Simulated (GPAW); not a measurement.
# Energy-loss spectra of Al at finite momentum

Wanted: the plasmon energy of Al and how it moves with q.

Method: DFT, PBE, plane-wave PAW (GPAW data sets), scalar-relativistic, RPA, finite momentum transfer, in GPAW 26.7.0.

Report form: the programs' logs are mostly left out.

**1. Starting point**

Symmetry: Fm-3m, No. 225, cubic system. The conventional cell has a = 4.050 Å, b = 4.050 Å, c = 4.050 Å, α = 90.00°, β = 90.00°, γ = 90.00°. Nearest to Al lie 12 Al at 2.86 Å.

**2. Ground state**

First the ground state: is it a metal or has it a gap?

This step: DFT, PBE, plane-wave PAW (GPAW data sets), scalar-relativistic, ground state (GPAW 26.7.0).

The input, gs.py:

```python
from ase import Atoms
from ase.dft.bandgap import bandgap
from gpaw import GPAW, PW, FermiDirac

atoms = Atoms(['Al'],
              cell=[[0.000000000000, 2.024805000000, 2.024805000000],
                    [2.024805000000, 0.000000000000, 2.024805000000],
                    [2.024805000000, 2.024805000000, 0.000000000000]],
              scaled_positions=[[0.000000000000, 0.000000000000, 0.000000000000]],
              pbc=[True, True, True])
atoms.calc = GPAW(mode=PW(500), xc='PBE', kpts={'size': (9, 9, 9), 'gamma': True},
                  occupations=FermiDirac(0.05), maxiter=150, txt='gs.txt')
print('energy (eV)', atoms.get_potential_energy())
print('Fermi level (eV)', atoms.calc.get_fermi_level())
print('valence electrons', atoms.calc.get_number_of_electrons())
print('gap (eV)', bandgap(atoms.calc, output=None)[0])
print('direct gap (eV)', bandgap(atoms.calc, direct=True, output=None)[0])
atoms.calc.write('gs.gpw')
```

Launch:

```
> OMP_NUM_THREADS=1 python gs.py
```

Run time: 2.4 s. Hardware: 1 thread of Arm Neoverse V2, shared host; peak memory 0.11 GiB.

Numbers from this step:

- energy: -3.707 eV
- Fermi energy: 7.073 eV
- electrons: 3

There are states at the Fermi level within the smearing, so the occupations stay smeared.

**3. Bands for the response**

The response needs many more empty bands than the density does.

This step: DFT, PBE, plane-wave PAW (GPAW data sets), scalar-relativistic, bands at fixed density (GPAW 26.7.0).

The input, nscf.py:

```python
from ase.dft.bandgap import bandgap
from gpaw import GPAW, FermiDirac

calc = GPAW('gs.gpw').fixed_density(kpts={'size': (21, 21, 21), 'gamma': True}, nbands=19, convergence={'bands': 13},
                                    occupations=FermiDirac(0.05), txt='nscf.txt')
print('gap (eV)', bandgap(calc, output=None)[0])
print('direct gap (eV)', bandgap(calc, direct=True, output=None)[0])
print('top band over the Fermi level (eV)', min(calc.get_eigenvalues(kpt=k)[12] for k in range(len(calc.get_ibz_k_points()))) - calc.get_fermi_level())
calc.write('full.gpw', mode='all')
```

Launch:

```
> OMP_NUM_THREADS=1 python nscf.py
```

Elapsed: 25 s, on 1 thread; peak memory 0.18 GiB.

**4. Loss at finite momentum**

At finite momentum transfer the loss function −Im 1/ε shows plasmons and single-particle transitions.

This step: DFT, PBE, plane-wave PAW (GPAW data sets), scalar-relativistic, RPA, finite momentum transfer (GPAW 26.7.0).

The input, eels.py:

```python
import numpy as np
from gpaw.response.df import DielectricFunction

df = DielectricFunction('full.gpw', frequencies={'type': 'nonlinear', 'domega0': 0.03, 'omega2': 8},
                        ecut=50,
                        eta=0.15,
                        nbands=13,
                        txt='df.txt')
for i, q_c in enumerate([[0.0476190476, 0.0000000000, 0.0000000000], [0.0952380952, 0.0000000000, 0.0000000000], [0.1428571429, 0.0000000000, 0.0000000000], [0.1904761905, 0.0000000000, 0.0000000000], [0.2857142857, 0.0000000000, 0.0000000000], [0.3333333333, 0.0000000000, 0.0000000000]]):
    df.get_eels_spectrum(xc='RPA', q_c=np.array(q_c), filename=f'eels_{i}.csv')
```

Launch:

```
> OMP_NUM_THREADS=1 python eels.py
```

The job ended after 48 s (1 thread; peak memory 0.17 GiB).

This step gave:

| Quantity | Value |
| --- | --- |
| centre of weight of the strongest loss peak in the window | 15.26 eV |

The loss function −Im 1/ε(q,E) has structure finer than the step of the table below, so its rows give means over 1 eV, whole bins alone (the curve runs from 0 to 24.7 eV). Peaks (eV: height): q = 0.13 Å⁻¹ 15.2: 20.8; q = 0.26 Å⁻¹ 15.3: 19.6; q = 0.38 Å⁻¹ 15.6: 18.9; q = 0.51 Å⁻¹ 15.9: 16.5; q = 0.77 Å⁻¹ 17.0: 13.3.

The momentum lies along (-0.58, 0.58, 0.58); shown as far as the bands summed reach, 25 eV. The loss function −Im 1/ε(q,E) by energy loss; means over each step:

| energy loss (eV) | q = 0.13 Å⁻¹ | q = 0.26 Å⁻¹ | q = 0.38 Å⁻¹ | q = 0.51 Å⁻¹ | q = 0.77 Å⁻¹ | q = 0.90 Å⁻¹ |
| --- | --- | --- | --- | --- | --- | --- |
| 1 | 0.00476 | 0.00825 | 0.0117 | 0.0151 | 0.0185 | 0.0188 |
| 2 | 0.00835 | 0.0159 | 0.0226 | 0.0283 | 0.0396 | 0.0422 |
| 3 | 0.0116 | 0.0162 | 0.0312 | 0.0405 | 0.0536 | 0.0592 |
| 4 | 0.0142 | 0.0153 | 0.0340 | 0.0530 | 0.0713 | 0.0784 |
| 5 | 0.0192 | 0.0191 | 0.0269 | 0.0544 | 0.0941 | 0.0961 |
| 6 | 0.0260 | 0.0243 | 0.0236 | 0.0542 | 0.0991 | 0.122 |
| 7 | 0.0310 | 0.0299 | 0.0285 | 0.0396 | 0.113 | 0.133 |
| 8 | 0.0425 | 0.0407 | 0.0375 | 0.0352 | 0.129 | 0.153 |
| 9 | 0.0592 | 0.0547 | 0.0497 | 0.0463 | 0.144 | 0.178 |
| 10 | 0.0816 | 0.0784 | 0.0704 | 0.0691 | 0.140 | 0.208 |
| 11 | 0.135 | 0.122 | 0.119 | 0.110 | 0.127 | 0.232 |
| 12 | 0.234 | 0.219 | 0.208 | 0.178 | 0.142 | 0.238 |
| 13 | 0.500 | 0.504 | 0.392 | 0.330 | 0.215 | 0.207 |
| 14 | 1.94 | 1.43 | 1.13 | 0.772 | 0.350 | 0.296 |
| 15 | 12.8 | 10.9 | 6.54 | 3.14 | 0.837 | 0.532 |
| 16 | 5.29 | 7.20 | 10.9 | 12.4 | 2.85 | 1.19 |
| 17 | 0.966 | 1.14 | 1.69 | 3.12 | 10.2 | 3.98 |
| 18 | 0.412 | 0.442 | 0.545 | 0.751 | 3.52 | 8.69 |
| 19 | 0.210 | 0.245 | 0.268 | 0.351 | 0.853 | 2.30 |
| 20 | 0.143 | 0.146 | 0.173 | 0.207 | 0.413 | 0.692 |
| 21 | 0.0975 | 0.105 | 0.118 | 0.133 | 0.220 | 0.346 |
| 22 | 0.0761 | 0.0802 | 0.0853 | 0.101 | 0.158 | 0.209 |
| 23 | 0.0645 | 0.0656 | 0.0699 | 0.0791 | 0.116 | 0.150 |
| 24 | 0.0520 | 0.0539 | 0.0587 | 0.0673 | 0.0882 | 0.110 |

**5. What came out**

```
centre of weight of the strongest loss peak in the window (loss at finite momentum, q = 0.13 per Å) : 15.3 eV
```

What this shows: At q = 0.13 Å⁻¹ the loss function has distinct maxima near 15.3 eV. Loss at finite momentum: the centre of weight of the main loss peak, taken over the points above half height, moves from 15.3 eV at q = 0.13 Å⁻¹ to 17.8 eV at 0.90 Å⁻¹. Heights and fine structure depend on the k-mesh and the broadening typed. The window ends at 25 eV, and stronger loss can lie above it. 

[Machine, clock and banner lines and Python warnings are left out of the logs.]

[Logs are printed without paths, hosts, clocks, repeated set-up lines and the standing remarks that a program may print on its own settings, such as how far it seeks lower states.]

[Hosts, paths, dates, database ids (printed as entryN), source tags and the programs' standing remarks are cut or masked in the printed files.]
